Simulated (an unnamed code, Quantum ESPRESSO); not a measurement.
# TbMg (Pm-3m): faulty phonon inputs, part 2 of 2

Wanted: the program's answer to mistakes in the inputs for TbMg (Pm-3m).

Quantum ESPRESSO 7.5; DFT PBEsol, scalar-relativistic, plane waves, PseudoDojo norm-conserving, 4f in core pseudopotentials.

So far. Step 3 (Zone-centre response): The acoustic modes at Γ come out as far as 19.1 cm⁻¹ from zero, where they should vanish, a sizeable error of basis and grid or of the response kernel of this functional.

**5. Zone-centre response: a cutoff far too low**

The response is run on the faulty ground state of the step before.

It starts from a fresh copy of the ground state of step 4.

ph.in

```
phonons
&INPUTPH
  prefix       = 'x'
  outdir       = './tmp'
  fildyn       = 'b.dyn'
  tr2_ph       = 1.0d-18
  alpha_mix(1) = 0.4
  nmix_ph      = 8
  niter_ph     = 50
/
0.000000000 0.000000000 0.000000000
```

Started as:

```bash
OMP_NUM_THREADS=1 mpirun -n 4 ph.x -nk 4 -in ph.in > ph.out
```

Output:

```text
[banners, grids, parts of the stress and lines that vanish by symmetry left out]
[banner, memory and clock lines left out]
Program PHONON v.7.5

     ./tmp/x.save/

     IMPORTANT: XC functional enforced from input :
     Exchange-correlation= PBESOL
                           (   1   4  10   8   0   0   0)
     Any further DFT definition will be discarded
     Please, verify this is what you really want

     G-vector sticks info

     Check: negative core charge=   -0.000038
     Reading collected, re-writing distributed wavefunctions in ./tmp/

     Number and degeneracy of irreps per q-point
       N         xq(1)         xq(2)         xq(3)   N irreps
       1   0.000000000   0.000000000   0.000000000       2
        3   3

     Calculation of q =    0.0000000   0.0000000   0.0000000

     phonons

     bravais-lattice index     =            0
     lattice parameter (alat)  =       7.0582  a.u.
     unit-cell volume          =     351.6193 (a.u.)^3
     number of atoms/cell      =            2
     number of atomic types    =            2
     kinetic-energy cut-off    =      10.0000  Ry
     charge density cut-off    =      40.0000  Ry
     convergence threshold     =      1.0E-18
     beta                      =       0.4000
     number of iterations used =            8
     Exchange-correlation= PBESOL
                           (   1   4  10   8   0   0   0)

     celldm(1)=    7.05815  celldm(2)=    0.00000  celldm(3)=    0.00000
     celldm(4)=    0.00000  celldm(5)=    0.00000  celldm(6)=    0.00000

     crystal axes: (cart. coord. in units of alat)
               a(1) = (  1.0000  0.0000  0.0000 )
               a(2) = (  0.0000  1.0000  0.0000 )
               a(3) = (  0.0000  0.0000  1.0000 )

     reciprocal axes: (cart. coord. in units 2 pi/alat)
               b(1) = (  1.0000  0.0000  0.0000 )
               b(2) = (  0.0000  1.0000  0.0000 )
               b(3) = (  0.0000  0.0000  1.0000 )

     Atoms inside the unit cell:

     Cartesian axes

     site n.  atom      mass           positions (alat units)
        1  Tb    158.9254   tau(    1) = (    0.50000    0.50000    0.50000  )
        2  Mg     24.3050   tau(    2) = (    0.00000    0.00000    0.00000  )

     Computing dynamical matrix for
                    q = (   0.0000000   0.0000000   0.0000000 )

     49 Sym.Ops. (with q -> -q+G )

     G cutoff =   50.4757  (   1503 G-vectors)     FFT grid: ( 15, 15, 15)

     number of k points=    35  Marzari-Vanderbilt smearing, width (Ry)=  0.0200
                       cart. coord. in units 2pi/alat
        k(    1) = (   0.0000000   0.0000000   0.0000000), wk =   0.0039062
        k(    2) = (   0.0000000   0.0000000   0.1250000), wk =   0.0234375
        k(    3) = (   0.0000000   0.0000000   0.2500000), wk =   0.0234375
        [... further k-points left out ...]

     PseudoPot. # 1 for Tb read from file:
     ./pseudo/Tb.upf
     Pseudo is Norm-conserving + core correction, Zval = 11.0
     Using radial grid of 1792 points,  7 beta functions with:
                l(1) =   0
                l(2) =   0
                l(3) =   1
                l(4) =   1
                l(5) =   2
                l(6) =   2
                l(7) =   3

     PseudoPot. # 2 for Mg read from file:
     ./pseudo/Mg.upf
     Pseudo is Norm-conserving, Zval = 10.0
     Using radial grid of 1510 points,  4 beta functions with:
                l(1) =   0
                l(2) =   0
                l(3) =   1
                l(4) =   1

     Mode symmetry, O_h (m-3m)  point group:

     Atomic displacements:
     There are    2 irreducible representations

     Representation     1      3 modes -  To be done

     Representation     2      3 modes -  To be done

     Alpha used in Ewald sum =   0.4000

     Representation #   1 modes #   1   2   3

     Self-consistent Calculation
      thresh= 1.000E-02 alpha_mix =  0.400 |ddv_scf|^2 =  2.279E-05
      thresh= 4.774E-04 alpha_mix =  0.400 |ddv_scf|^2 =  1.797E-06
      thresh= 1.341E-04 alpha_mix =  0.400 |ddv_scf|^2 =  6.858E-08
      thresh= 2.619E-05 alpha_mix =  0.400 |ddv_scf|^2 =  1.444E-09
      thresh= 3.800E-06 alpha_mix =  0.400 |ddv_scf|^2 =  1.382E-11
      thresh= 3.717E-07 alpha_mix =  0.400 |ddv_scf|^2 =  3.487E-12
      thresh= 1.867E-07 alpha_mix =  0.400 |ddv_scf|^2 =  3.988E-15
      thresh= 6.315E-09 alpha_mix =  0.400 |ddv_scf|^2 =  2.631E-16
      thresh= 1.622E-09 alpha_mix =  0.400 |ddv_scf|^2 =  4.896E-19

     End of self-consistent calculation

     Convergence has been achieved

     Representation #   2 modes #   4   5   6

     Self-consistent Calculation
      thresh= 1.000E-02 alpha_mix =  0.400 |ddv_scf|^2 =  1.483E-05
      thresh= 3.851E-04 alpha_mix =  0.400 |ddv_scf|^2 =  6.807E-07
      thresh= 8.251E-05 alpha_mix =  0.400 |ddv_scf|^2 =  2.355E-08
      thresh= 1.535E-05 alpha_mix =  0.400 |ddv_scf|^2 =  6.946E-10
      thresh= 2.636E-06 alpha_mix =  0.400 |ddv_scf|^2 =  7.917E-12
      thresh= 2.814E-07 alpha_mix =  0.400 |ddv_scf|^2 =  1.553E-12
      thresh= 1.246E-07 alpha_mix =  0.400 |ddv_scf|^2 =  1.649E-14
      thresh= 1.284E-08 alpha_mix =  0.400 |ddv_scf|^2 =  8.246E-17
      thresh= 9.081E-10 alpha_mix =  0.400 |ddv_scf|^2 =  7.622E-18
      thresh= 2.761E-10 alpha_mix =  0.400 |ddv_scf|^2 =  2.592E-20

     End of self-consistent calculation

     Convergence has been achieved

     Number of q in the star =    1
     List of q in the star:
          1   0.000000000   0.000000000   0.000000000

     Diagonalizing the dynamical matrix

     q = (    0.000000000   0.000000000   0.000000000 )

 **************************************************************************
     freq (    1) =       0.623702 [THz] =      20.804461 [cm-1]
     freq (    2) =       0.623702 [THz] =      20.804461 [cm-1]
     freq (    3) =       0.623702 [THz] =      20.804461 [cm-1]
     freq (    4) =       4.889267 [THz] =     163.088382 [cm-1]
     freq (    5) =       4.889267 [THz] =     163.088382 [cm-1]
     freq (    6) =       4.889267 [THz] =     163.088382 [cm-1]
 **************************************************************************

     Mode symmetry, O_h (m-3m)  point group:

     freq (   1-   3) =         20.8  [cm-1]   --> T_1u G_15  G_4- I
     freq (   4-   6) =        163.1  [cm-1]   --> T_1u G_15  G_4- I
```

The program raised no error, yet the settings are not those of a careful run.

The fault: a cutoff far too low; the modes run from 21 to 163 cm⁻¹, where the sound run has 19 to 230 cm⁻¹.

The basis can't describe the potentials; the cutoff belongs at or above the value recommended for the files.

**6. Zone-centre response: electron-phonon sums without their files**

It starts from a fresh copy of the ground state of step 2.

ph.in

```
phonons
&INPUTPH
  prefix          = 'x'
  outdir          = './tmp'
  fildyn          = 'b.dyn'
  tr2_ph          = 1.0d-18
  alpha_mix(1)    = 0.4
  nmix_ph         = 8
  electron_phonon = 'interpolated'
/
0.000000000 0.000000000 0.000000000
```

Output:

```text
[banner, memory and clock lines left out]
Program PHONON v.7.5

     ./tmp/x.save/

     IMPORTANT: XC functional enforced from input :
     Exchange-correlation= PBESOL
                           (   1   4  10   8   0   0   0)
     Any further DFT definition will be discarded
     Please, verify this is what you really want

     G-vector sticks info

     Reading collected, re-writing distributed wavefunctions in ./tmp/

 %%%%%%%%%%%%%%%%%%%%%%%%%%%%%%%%%%%%%%%%%%%%%%%%%%%%%%%%%%%%%%%%%%%%%%%%%%%%%%
     Error in routine phq_readin (1):
     El-ph needs a DeltaVscf file
 %%%%%%%%%%%%%%%%%%%%%%%%%%%%%%%%%%%%%%%%%%%%%%%%%%%%%%%%%%%%%%%%%%%%%%%%%%%%%%

     stopping ...
[abort message of the MPI launcher left out]
[abort message of the MPI launcher left out]

```

The program refused the input: “Error in routine phq_readin (1)”.

The fault: electron-phonon sums without their files.

The sums need a metal and the stored change of the potential (fildvscf).

**7. What came out**

| Quantity | Value |
| --- | --- |
| A cutoff far too low (pw.x) | ran to the end; the pressure is -750.8 GPa against -0.158 GPa in the sound run |
| A cutoff far too low (ph.x) | ran to the end; the modes run from 21 to 163 cm⁻¹, where the sound run has 19 to 230 cm⁻¹ |
| Electron-phonon sums without their files (ph.x) | refused: Error in routine phq_readin (1) |

**Reading.** An error message ends the chain for electron-phonon sums without their files. It runs on without an error for a cutoff far too low; there the results, not the exit status, have to be read.

[Host names and launcher messages were left out of these logs when they were recorded.]

[Logs are printed without paths, hosts, clocks, repeated set-up lines and the standing remarks that a program may print on its own settings, such as how far it seeks lower states.]

[Hosts, paths, dates, database ids (printed as entryN), source tags and the programs' standing remarks are cut or masked in the printed files.]
